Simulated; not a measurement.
## Charge state +1 of H_i (antibonding, by P) in BP (F-43m)

One charge state (+1) of a hydrogen interstitial in BP (F-43m), run in a cell of 54 host atoms with 1 H put in.

Method: plane-wave PAW DFT, PBE; relaxation and single points of a defect supercell at fixed charge in a uniform background.

## 1. The structure

The cell holds 55 atoms: 27 B, 27 P and 1 H. Its edges and angles: a = 9.648 Å, b = 9.648 Å, c = 9.648 Å, α = 60.0°, β = 60.0°, γ = 60.0°. It derives from BP (space group F-43m). Nearest the centre at fractional (0.189, 0.523, 0.523): H55 at 0.00 Å, P10 at 1.44 Å, B17 at 2.01 Å, B29 at 2.01 Å, B33 at 2.01 Å, P46 at 2.21 Å, P8 at 2.21 Å, P4 at 2.21 Å. The cell carries charge +1.

Screening for the image-charge correction: ε∞ = 9.31, ε0 = 9.42, computed on the host (DFPT, PBEsol, on the r2SCAN cell), and a cell off the functional's own equilibrium shifts the ionic part.

The cell's shortest repeat is 9.6 Å.

The run is spin-polarised, with the moment locked to 2 μB.

## 2. Relaxation, PBE

Each atom starts 0.05 Å or so off its site in a random direction: a symmetric start keeps its symmetry, and would miss off-centre moves and Jahn–Teller distortions. Forces are taken at the zone centre alone. The cell holds 1 electron fewer than the neutral one, with a uniform background that keeps it neutral on the whole. The moment is locked at 2 μB to get this spin state; other moments, where tried, are runs of their own.

qp1_M2.relax_smeared/input.yaml reads:

```yaml
crystal:
  lattice:
    - [0.0, 6.82214757, 6.82214757]
    - [6.82214757, 0.0, 6.82214757]
    - [6.82214757, 6.82214757, 0.0]
  atoms:
    - { symbol: B, position: [0.0, 0.0, 0.0] }
    - { symbol: P, position: [0.25, 0.25, 0.25] }
    - { symbol: B, position: [0.0, 0.0, 0.33333333] }
    - { symbol: P, position: [0.25, 0.25, 0.58333333] }
    - { symbol: B, position: [0.0, 0.0, 0.66666667] }
    - { symbol: P, position: [0.25, 0.25, 0.91666667] }
    - { symbol: B, position: [0.0, 0.33333333, 0.0] }
    - { symbol: P, position: [0.25, 0.58333333, 0.25] }
    - { symbol: B, position: [0.0, 0.33333333, 0.33333333] }
    - { symbol: P, position: [0.25, 0.58333333, 0.58333333] }
    - { symbol: B, position: [0.0, 0.33333333, 0.66666667] }
    - { symbol: P, position: [0.25, 0.58333333, 0.91666667] }
    - { symbol: B, position: [0.0, 0.66666667, 0.0] }
    - { symbol: P, position: [0.25, 0.91666667, 0.25] }
    - { symbol: B, position: [0.0, 0.66666667, 0.33333333] }
    - { symbol: P, position: [0.25, 0.91666667, 0.58333333] }
    - { symbol: B, position: [0.0, 0.66666667, 0.66666667] }
    - { symbol: P, position: [0.25, 0.91666667, 0.91666667] }
    - { symbol: B, position: [0.33333333, 0.0, 0.0] }
    - { symbol: P, position: [0.58333333, 0.25, 0.25] }
    - { symbol: B, position: [0.33333333, 0.0, 0.33333333] }
    - { symbol: P, position: [0.58333333, 0.25, 0.58333333] }
    - { symbol: B, position: [0.33333333, 0.0, 0.66666667] }
    - { symbol: P, position: [0.58333333, 0.25, 0.91666667] }
    - { symbol: B, position: [0.33333333, 0.33333333, 0.0] }
    - { symbol: P, position: [0.58333333, 0.58333333, 0.25] }
    - { symbol: B, position: [0.33333333, 0.33333333, 0.33333333] }
    - { symbol: P, position: [0.58333333, 0.58333333, 0.58333333] }
    - { symbol: B, position: [0.33333333, 0.33333333, 0.66666667] }
    - { symbol: P, position: [0.58333333, 0.58333333, 0.91666667] }
    - { symbol: B, position: [0.33333333, 0.66666667, 0.0] }
    - { symbol: P, position: [0.58333333, 0.91666667, 0.25] }
    - { symbol: B, position: [0.33333333, 0.66666667, 0.33333333] }
    - { symbol: P, position: [0.58333333, 0.91666667, 0.58333333] }
    - { symbol: B, position: [0.33333333, 0.66666667, 0.66666667] }
    - { symbol: P, position: [0.58333333, 0.91666667, 0.91666667] }
    - { symbol: B, position: [0.66666667, 0.0, 0.0] }
    - { symbol: P, position: [0.91666667, 0.25, 0.25] }
    - { symbol: B, position: [0.66666667, 0.0, 0.33333333] }
    - { symbol: P, position: [0.91666667, 0.25, 0.58333333] }
    - { symbol: B, position: [0.66666667, 0.0, 0.66666667] }
    - { symbol: P, position: [0.91666667, 0.25, 0.91666667] }
    - { symbol: B, position: [0.66666667, 0.33333333, 0.0] }
    - { symbol: P, position: [0.91666667, 0.58333333, 0.25] }
    - { symbol: B, position: [0.66666667, 0.33333333, 0.33333333] }
    - { symbol: P, position: [0.91666667, 0.58333333, 0.58333333] }
    - { symbol: B, position: [0.66666667, 0.33333333, 0.66666667] }
    - { symbol: P, position: [0.91666667, 0.58333333, 0.91666667] }
    - { symbol: B, position: [0.66666667, 0.66666667, 0.0] }
    - { symbol: P, position: [0.91666667, 0.91666667, 0.25] }
    - { symbol: B, position: [0.66666667, 0.66666667, 0.33333333] }
    - { symbol: P, position: [0.91666667, 0.91666667, 0.58333333] }
    - { symbol: B, position: [0.66666667, 0.66666667, 0.66666667] }
    - { symbol: P, position: [0.91666667, 0.91666667, 0.91666667] }
    - { symbol: H, position: [0.189277, 0.522611, 0.522611] }
  host:
    repeats: [3, 3, 3]
    atoms:
      - { symbol: B, position: [0.0, 0.0, 0.0] }
      - { symbol: P, position: [0.75, 0.75, 0.75] }
total_charge: 1
basis:
  ecutwfc: 420
  xc_grid: 2
hamiltonian:
  xc: pbe
  pseudopotentials: { kind: paw, paw: { folder: soft_1 } }
kpoints:
  mp_grid: { grid: [1, 1, 1] }
magnetization:
  spin_polarized: true
  initial_magnetization: 2
  spin_locking: { lock_magnetization: hard }
scf:
  occupations: { method: fermi_dirac, width: 0.01 }
  max_iter: 80
output:
  forces: true
  charged_corrections:
    epsilon: 9.31
    static_epsilon: 9.42
    defect_position: [0.189277, 0.522611, 0.522611]
relax:
  f_tol: 0.01
  max_steps: 80
  random_displacement: { amplitude: 0.05, seed: 8338 }
checkpoint:
  write: "../qp1_M2.relax_smeared.run"
  compress: false
  write_wavefunctions: true
  write_every: 100000
```

Started as:

```
dft run input.yaml --threads 4 --pin off --max-ram 7536MiB --backend cpu --events-out ev --progress --plain --runs-dir out
```

Numbers of over 12 decimals in the logs are rounded to 6 here.

What it wrote:

```text
[... repeated set-up lines and file paths are left out, and long positions are rounded to six places ...]
Engine: dft, aarch64-unknown-linux-gnu
Pseudopotentials: kind: paw
Pseudopotential: B, paw, valence charge 3, recommended cutoff 420 eV (normal), soft_1/B.paw
Pseudopotential: P, paw, valence charge 5, recommended cutoff 420 eV (normal), soft_1/P.paw
Pseudopotential: H, paw, valence charge 1, recommended cutoff 420 eV (normal), soft_1/H.paw
Functional definition: PBE
  parameter kappa = 0.804
  parameter beta = 0.066725
  exchange = pbe_x(kappa = kappa, mu = beta*pi^2/3)
  correlation = pbe_c(beta = beta)
Crystal: 55 atoms, lattice volume = 635.029 Å³
Basis set: ecut = 420 eV, 12339 PW (Γ), exchange–correlation on 144×144×144 points (8 copies of the dense FFT grid, shifted against one another)
Bands: 164, of which v1, the nominal top of the filled ones, is band 108 counted from 1 (107 counted from 0)
Symmetry: 1 space group operations
k-points: 1
Non-local potential: B, projectors of the file, l = 0: 2, l = 1: 2, l = 2: 1
Non-local potential: P, projectors of the file, l = 0: 2, l = 1: 2, l = 2: 1
Non-local potential: H, projectors of the file, l = 0: 2, l = 1: 1
PAW form: soft (Blöchl's): semilocal exchange-correlation on the pseudo side does not see the compensation charge
PAW one-centre angular grid: B, 110 points (default); XC on 64 Gauss nodes
PAW one-centre angular grid: P, 110 points (default); XC on 64 Gauss nodes
PAW one-centre angular grid: H, 110 points (default); XC on 64 Gauss nodes
Initial density: superposition of atomic densities (chi_scale 0.1, normalization cell)
Starting moments: Σ|m| = 2 μB on 55 of 55 sites
Initial wavefunctions: pseudopotential atomic-orbital guess
Functional: x = pbe(κ = 0.804, μ = 0.219515), c = pbe(β = 0.066725)
SCF iter   1: F=—  HF=-24660.905738 eV  |F-HF|=—  |Δ(HF+E_count)|=         —  Δρ=4.82e-2 (↑4.82e-2 ↓4.67e-2)  dr2=6.35e1  dr2_m=7.95e-2  M=2.000 μB ∫|m|=2.002 μB  β_m=0.30  ethr=3.10e-3  ⟨swp⟩=7.0  Hψ=1646  notcnv=0  defer=10
preconditioner: auto → Resta (q_TF=auto, 2.279 Å⁻¹)  ε∞=5.3  [insulator: Δε(μ)=0.120 eV  Ē_g=10.444 eV  σ=0.010 eV  W_gap=0.99  n_scr=136 (ndim 8)  ℏωp=21.7 eV  f_vac=0.000  D(μ)=0.50/eV (n_scr^D=0)  ε∞_Penn≈5.3]
spin=Collinear: Resta preconditioning applied to the charge; magnetization (m = ρ↑ − ρ↓) channel mixes plain (no charge-response kernel on spin).
SCF iter   2: F=—  HF=-24649.091977 eV  |F-HF|=—  |Δ(HF+E_count)|=    1.18e1  Δρ=3.25e-2 (↑3.25e-2 ↓3.13e-2)  dr2=2.74e1  dr2_m=3.67e-2  M=2.000 μB ∫|m|=2.012 μB  β_m=0.58  ethr=3.10e-3  ⟨swp⟩=2.0  Hψ=554  notcnv=0  defer=98
SCF iter   3: F=—  HF=-24640.724432 eV  |F-HF|=—  |Δ(HF+E_count)|=    8.37e0  Δρ=5.91e-3 (↑5.91e-3 ↓5.89e-3)  dr2=9.86e-1  dr2_m=2.65e-3  M=2.000 μB ∫|m|=2.074 μB  β_m=0.74  ethr=3.10e-3  ⟨swp⟩=3.0  Hψ=468  notcnv=0  defer=98
SCF iter   4: F=—  HF=-24640.673709 eV  |F-HF|=—  |Δ(HF+E_count)|=   5.07e-2  Δρ=1.62e-3 (↑1.18e-3 ↓1.62e-3)  dr2=6.86e-2  dr2_m=1.11e-3  M=2.000 μB ∫|m|=2.107 μB  β_m=0.76  ethr=4.57e-4  ⟨swp⟩=3.0  Hψ=606  notcnv=0  defer=98
SCF iter   5: F=—  HF=-24640.695901 eV  |F-HF|=—  |Δ(HF+E_count)|=   2.22e-2  Δρ=6.22e-4 (↑5.76e-4 ↓6.22e-4)  dr2=8.91e-3  dr2_m=5.51e-5  M=2.000 μB ∫|m|=2.108 μB  β_m=0.86  ethr=3.18e-5  ⟨swp⟩=3.0  Hψ=393  notcnv=0  defer=98
SCF iter   6: F=—  HF=-24640.705707 eV  |F-HF|=—  |Δ(HF+E_count)|=   9.81e-3  Δρ=1.36e-4 (↑1.32e-4 ↓1.36e-4)  dr2=3.42e-4  dr2_m=1.97e-6  M=2.000 μB ∫|m|=2.112 μB  β_m=0.93  ethr=4.13e-6  ⟨swp⟩=2.0  Hψ=460  notcnv=0  defer=98
SCF iter   7: F=—  HF=-24640.706649 eV  |F-HF|=—  |Δ(HF+E_count)|=   9.43e-4  Δρ=2.69e-5 (↑2.62e-5 ↓2.69e-5)  dr2=2.88e-5  dr2_m=9.65e-8  M=2.000 μB ∫|m|=2.113 μB  β_m=0.87  ethr=1.58e-7  ⟨swp⟩=2.5  Hψ=448  notcnv=0  defer=98
SCF iter   8: F=—  HF=-24640.706662 eV  |F-HF|=—  |Δ(HF+E_count)|=   1.25e-5  Δρ=5.54e-6 (↑5.10e-6 ↓5.54e-6)  dr2=6.67e-7  dr2_m=1.80e-8  M=2.000 μB ∫|m|=2.113 μB  β_m=0.94  ethr=1.16e-9  ⟨swp⟩=3.0  Hψ=1041  notcnv=0
SCF iter   9: F=-24640.706663 eV  HF=-24640.706663 eV  |F-HF|=3.46e-8  |Δ(HF+E_count)|=   1.20e-6  Δρ=1.98e-6 (↑1.45e-6 ↓1.98e-6)  dr2=8.84e-8  dr2_m=3.44e-9  M=2.000 μB ∫|m|=2.113 μB  ethr=3.09e-10  ⟨swp⟩=3.5  Hψ=715  notcnv=0
SCF 1 converged in 9 iterations: F = -24640.706663 eV  dr2 = 8.84e-8
  greatest PAW one-centre occupation: 0.758 electrons in one spin orbital (limit 2), on the P atom at site 45 (counted from 0), in its partial waves of l = 0
relax step   1: F+E_penalty+E_count = -24640.70666317 eV  Δ(F+E_penalty+E_count) = +0.000e0 eV  max|allowed force component| = 1.605e0 eV/Å  Δτ_max = 0.0000 Å  (9 SCF iters, dr2 threshold 2.50e-6 eV, accepted)
[... the SCF cycles and remarks between the steps are left out from here to the last step ...]
relax step   2: F+E_penalty+E_count = -24641.90261530 eV  Δ(F+E_penalty+E_count) = -1.196e0 eV  max|allowed force component| = 8.265e-1 eV/Å  Δτ_max = 0.1506 Å  (6 SCF iters, dr2 threshold 1.00e-4 eV, accepted)
relax step   3: F+E_penalty+E_count = -24642.29413211 eV  Δ(F+E_penalty+E_count) = -3.915e-1 eV  max|allowed force component| = 7.222e-1 eV/Å  Δτ_max = 0.2000 Å  (7 SCF iters, dr2 threshold 4.27e-5 eV, accepted)
relax step   4: F+E_penalty+E_count = -24642.35815487 eV  Δ(F+E_penalty+E_count) = -6.402e-2 eV  max|allowed force component| = 2.362e-1 eV/Å  Δτ_max = 0.1094 Å  (5 SCF iters, dr2 threshold 1.00e-4 eV, accepted)
relax step   5: F+E_penalty+E_count = -24642.35951476 eV  Δ(F+E_penalty+E_count) = -1.360e-3 eV  max|allowed force component| = 1.772e-1 eV/Å  Δτ_max = 0.0219 Å  (6 SCF iters, dr2 threshold 5.97e-6 eV, accepted)
relax step   6: F+E_penalty+E_count = -24642.38698897 eV  Δ(F+E_penalty+E_count) = -2.747e-2 eV  max|allowed force component| = 7.885e-2 eV/Å  Δτ_max = 0.0196 Å  (6 SCF iters, dr2 threshold 3.36e-6 eV, accepted)
relax step   7: F+E_penalty+E_count = -24642.39005332 eV  Δ(F+E_penalty+E_count) = -3.064e-3 eV  max|allowed force component| = 7.044e-2 eV/Å  Δτ_max = 0.0150 Å  (6 SCF iters, dr2 threshold 1.23e-6 eV, accepted)
relax step   8: F+E_penalty+E_count = -24642.40612119 eV  Δ(F+E_penalty+E_count) = -1.607e-2 eV  max|allowed force component| = 1.584e-1 eV/Å  Δτ_max = 0.0947 Å  (7 SCF iters, dr2 threshold 9.82e-7 eV, accepted)
relax step   9: F+E_penalty+E_count = -24642.40852825 eV  Δ(F+E_penalty+E_count) = -2.407e-3 eV  max|allowed force component| = 2.709e-1 eV/Å  Δτ_max = 0.0727 Å  (6 SCF iters, dr2 threshold 2.00e-5 eV, accepted)
relax step  10: F+E_penalty+E_count = -24642.41792841 eV  Δ(F+E_penalty+E_count) = -9.400e-3 eV  max|allowed force component| = 5.649e-2 eV/Å  Δτ_max = 0.0274 Å  (5 SCF iters, dr2 threshold 7.34e-5 eV, accepted)
relax step  11: F+E_penalty+E_count = -24642.41917267 eV  Δ(F+E_penalty+E_count) = -1.244e-3 eV  max|allowed force component| = 2.504e-2 eV/Å  Δτ_max = 0.0114 Å  (6 SCF iters, dr2 threshold 1.99e-7 eV, accepted)
relax step  12: F+E_penalty+E_count = -24642.41943207 eV  Δ(F+E_penalty+E_count) = -2.594e-4 eV  max|allowed force component| = 1.301e-2 eV/Å  Δτ_max = 0.0033 Å  (6 SCF iters, accepted)
relax step  13: F+E_penalty+E_count = -24642.36506737 eV  Δ(F+E_penalty+E_count) = +5.436e-2 eV  max|allowed force component| = 1.609e-1 eV/Å  Δτ_max = 0.0291 Å  (8 SCF iters, rejected (line search))
relax step  14: F+E_penalty+E_count = -24642.41957039 eV  Δ(F+E_penalty+E_count) = -1.383e-4 eV  max|allowed force component| = 1.011e-2 eV/Å  Δτ_max = 0.0050 Å  (7 SCF iters, accepted)
SCF iter   1: F=—  HF=-24642.419207 eV  |F-HF|=—  |Δ(HF+E_count)|=         —  Δρ=5.55e-5 (↑4.78e-5 ↓5.55e-5)  dr2=4.97e-5  dr2_m=9.91e-7  M=2.000 μB ∫|m|=2.102 μB  β_m=0.30  ethr=6.43e-7  ⟨swp⟩=5.0  Hψ=768  notcnv=0  defer=98
SCF iter   2: F=—  HF=-24642.419604 eV  |F-HF|=—  |Δ(HF+E_count)|=   3.97e-4  Δρ=4.05e-5 (↑3.47e-5 ↓4.05e-5)  dr2=2.40e-5  dr2_m=5.70e-7  M=2.000 μB ∫|m|=2.102 μB  β_m=0.65  ethr=2.30e-8  ⟨swp⟩=2.0  Hψ=383  notcnv=0  defer=98
SCF iter   3: F=—  HF=-24642.419600 eV  |F-HF|=—  |Δ(HF+E_count)|=   3.27e-6  Δρ=4.33e-6 (↑3.44e-6 ↓4.33e-6)  dr2=2.17e-7  dr2_m=1.78e-8  M=2.000 μB ∫|m|=2.102 μB  β_m=0.73  ethr=1.11e-8  ⟨swp⟩=2.0  Hψ=444  notcnv=0  defer=98
iter 4 did not close the SCF: its close was put off for a magnetic moment that had not settled (scf_convergence_deferred on its scf_iter line)
SCF iter   4: F=-24642.419600 eV  HF=-24642.419600 eV  |F-HF|=7.26e-9  |Δ(HF+E_count)|=   4.65e-8  Δρ=1.28e-6 (↑8.61e-7 ↓1.28e-6)  dr2=1.46e-8  dr2_m=2.31e-9  M=2.000 μB ∫|m|=2.102 μB  β_m=0.84  ethr=4.63e-11  ⟨swp⟩=4.5  Hψ=882  notcnv=0
SCF iter   5: F=-24642.419600 eV  HF=-24642.419600 eV  |F-HF|=3.24e-10  |Δ(HF+E_count)|=   9.97e-9  Δρ=2.41e-7 (↑2.41e-7 ↓2.29e-7)  dr2=1.01e-9  dr2_m=1.33e-10  M=2.000 μB ∫|m|=2.102 μB  ethr=6.77e-12  ⟨swp⟩=2.0  Hψ=783  notcnv=0
SCF 15 converged in 5 iterations: F = -24642.419600 eV  dr2 = 1.01e-9
relax step  15: F+E_penalty+E_count = -24642.41960048 eV  Δ(F+E_penalty+E_count) = -3.009e-5 eV  max|allowed force component| = 5.167e-3 eV/Å  Δτ_max = 0.0023 Å  (5 SCF iters, accepted)
NSCF: frozen V_eff on 1 k-points
the band table was solved once a step of the walk had ended and its energy, with any forces and stress, was formed, with the checks that follow a solve (2176 applications of the Hamiltonian). They found nothing against the state; [...]
SCF converged after 5 iterations
Magnetization: 2.0000 μB (109.0000 up, 107.0000 down)
Absolute magnetization: 2.1051 μB (∫|ρ↑−ρ↓|, with the PAW one-centre terms)
Spin contamination: 0.0009 ħ² per cell (⟨S²⟩ above its minimum at these occupations)
Per-site moments (μB) at R_I (Å): [(0.025487, 0.808254), (0.015063, 0.808084), (0.023129, 0.808092), [... 52 left out ...]
Free energy (F): -24642.419600 eV
Harris-Foulkes:  -24642.419600 eV  (|F-HF|=3.24e-10)
Internal energy: -24642.419596 eV  (E = F + TS)
E sigma→0 (E₀):  -24642.419598 eV
Entropy (-TS):   -0.000004 eV (-0.000 meV/atom)
Fermi energy:    9.325559 (↑ 9.932571, ↓ 9.259703) eV
--- Per-component energies (eV) ---
  E_band       = 610.444549
  E_kinetic    = 3296.662959
  E_local      = -1706.592205  (includes V_loc(G=0)·N_el)
  E_nonlocal   = 1062.665390
  E_hartree    = 481.577906
  E_xc         = -2884.810237
  E_vxc        = -2729.793959  (∫ρ·V_xc dr)
  E_paw        = -17179.600348  (= ΣΔE_a)
  E_vpaw       = -275.652664  (= ΣTr[D̂ρ^β])
  E_aug_tail   = -0.000798  (compensation charges beyond the density's cutoff)
  E_ewald      = -7712.322262
  E_smearing   = -0.000004  (= −TS)
  E_closure    = 0.000000  (closes the sum)
  E_deformation_potential = 16.169899  (in the stress; not in F)
  Σ components = -24642.419600   (vs F -24642.419600, Δ=0.00e0)
--- Forces (eV/Å), atoms counted from 1 ---
  atom   1  B      0.00232666    -0.00073971    -0.00030720
  atom   2  P     -0.00104311     0.00232650     0.00073951
  [... 1 atom left out ...]
  atom   4  P     -0.00214399     0.00143558     0.00085379
  [... 3 atoms left out ...]
  atom   8  P     -0.00181872     0.00151109     0.00188654
  [... 1 atom left out ...]
  atom  10  P     -0.00360644     0.00045586    -0.00150975
  atom  11  B      0.00254280    -0.00103743    -0.00192743
  [... 3 atoms left out ...]
  atom  15  B      0.00208673    -0.00256824    -0.00025561
  [... 1 atom left out ...]
  atom  17  B      0.00143951    -0.00095322    -0.00021201
  [... 11 atoms left out ...]
  atom  29  B      0.00207195    -0.00320514     0.00006113
  [... 3 atoms left out ...]
  atom  33  B      0.00280124    -0.00012019    -0.00276894
  [... 12 atoms left out ...]
  atom  46  P     -0.00390229     0.00194439     0.00190812
  [... 8 atoms left out ...]
  atom  55  H      0.00007757    -0.00014259    -0.00069838
  max |Σ_I F_I| component: 6.90e-6 eV/Å
--- Charged-cell corrections in eV (Makov–Payne, q = +1.000 e, ε = 9.420) ---
  F (periodic)     = -24642.419600  (uncorrected; the corrections below are reported, never added to it)
  E_corr1          = +0.256830  (monopole, q²α_M/2εL)
  F Makov-Payne    = -24642.162770  (F + E_corr1; no measured alignment; for a localised charge, not one spread in a band: unchecked)
  no potential alignment in this run, which stands beside a crystal: run the host's input off dft write-host-input, and read the two finished runs by dft place-levels (neither reads a slab, a wire or a sheet, whose cell leaves a vacuum)
--- Band table (eV) ---
  k-point 0 ↑: bands = ["-6.2299", "-4.5880", "-4.3145", "-4.3144", [... 156 left out ...] "16.5817", "17.3675", "17.3728", "17.3730"]
  k-point 0 ↓: bands = ["-6.1872", "-4.5422", "-4.2728", "-4.2727", [... 156 left out ...] "16.6256", "17.3993", "17.4045", "17.4048"]
--- Relaxed structure (15 steps of the walk, 14 accepted, 0 SCFs on fresh bases) ---
  F+E_penalty+E_count = -24642.41960048 eV   max|allowed force component| = 5.167e-3 eV/Å
  atoms:
    - { symbol: B, position: [0.002605, 0.000488, -0.001012] }
    - { symbol: P, position: [0.251205, 0.250706, 0.249201] }
    [... 1 atom left out ...]
    - { symbol: P, position: [0.247955, 0.259575, 0.580120] }
    [... 3 atoms left out ...]
    - { symbol: P, position: [0.247948, 0.581614, 0.258088] }
    [... 1 atom left out ...]
    - { symbol: P, position: [0.247981, 0.581651, 0.580140] }
    - { symbol: B, position: [0.001562, 0.333352, 0.666418] }
    [... 3 atoms left out ...]
    - { symbol: B, position: [0.001555, 0.667917, 0.331861] }
    [... 1 atom left out ...]
    - { symbol: B, position: [0.001569, 0.667921, 0.666420] }
    [... 11 atoms left out ...]
    - { symbol: B, position: [0.337465, 0.332428, 0.666947] }
    [... 3 atoms left out ...]
    - { symbol: B, position: [0.337466, 0.668447, 0.330926] }
    [... 12 atoms left out ...]
    - { symbol: P, position: [0.921756, 0.583008, 0.581508] }
    [... 8 atoms left out ...]
    - { symbol: H, position: [0.170186, 0.500195, 0.498676] }
```

Wall time 63 s (4 threads of Arm Neoverse V2, shared host); peak memory 1 GiB; 4 min of CPU time.

Step by step:

```tsv
step	energy less that of the first step (eV)	largest force component (eV/Å)
1	0.0000	1.6045
2	-1.1960	0.8265
3	-1.5875	0.7222
4	-1.6515	0.2362
5	-1.6529	0.1772
6	-1.6803	0.0788
7	-1.6834	0.0704
8	-1.6995	0.1584
9	-1.7019	0.2709
10	-1.7113	0.0565
11	-1.7125	0.0250
12	-1.7128	0.0130
13	-1.6584	0.1609
14	-1.7129	0.0101
15	-1.7129	0.0052
```

Relaxation step 13 was tried and not accepted.

The atoms that moved most (Å, from the sites as typed, ahead of the random displacement, the mean shift of all atoms taken out):

```tsv
atom	dx	dy	dz	length
H55	-0.312	-0.294	-0.294	0.520
P8	0.048	0.040	-0.037	0.073
P4	0.048	-0.037	0.040	0.073
P10	-0.029	-0.036	-0.036	0.059
P46	-0.010	0.021	0.022	0.032
B33	0.000	0.011	0.029	0.031
B29	0.000	0.029	0.011	0.031
P28	0.025	-0.001	-0.001	0.025
```

The largest force component ends at 0.0052 eV/Å, within the tolerance of 0.01 eV/Å. The energy fell by 1.71 eV, counted from the randomly displaced start.

Neighbours of H55 at the end:

```tsv
atom	distance (Å)
P8	1.895
P4	1.896
P10	1.896
P46	1.957
B15	2.288
B11	2.289
B17	2.289
B27	2.289
B33	2.289
B29	2.289
```

[end of part 1 of 2]

[Logs are printed without paths, hosts, clocks, repeated set-up lines and the standing remarks that a program may print on its own settings, such as how far it seeks lower states.]

[Hosts, paths, dates, database ids (printed as entryN), source tags and the programs' standing remarks are cut or masked in the printed files.]

[A defect's name tells the site on which it was built; relaxed atoms can leave that site.]

[For some hosts the program warned that the k-mesh of the response run may be too coarse for force constants and the static dielectric constant; such warnings are not shown here.]
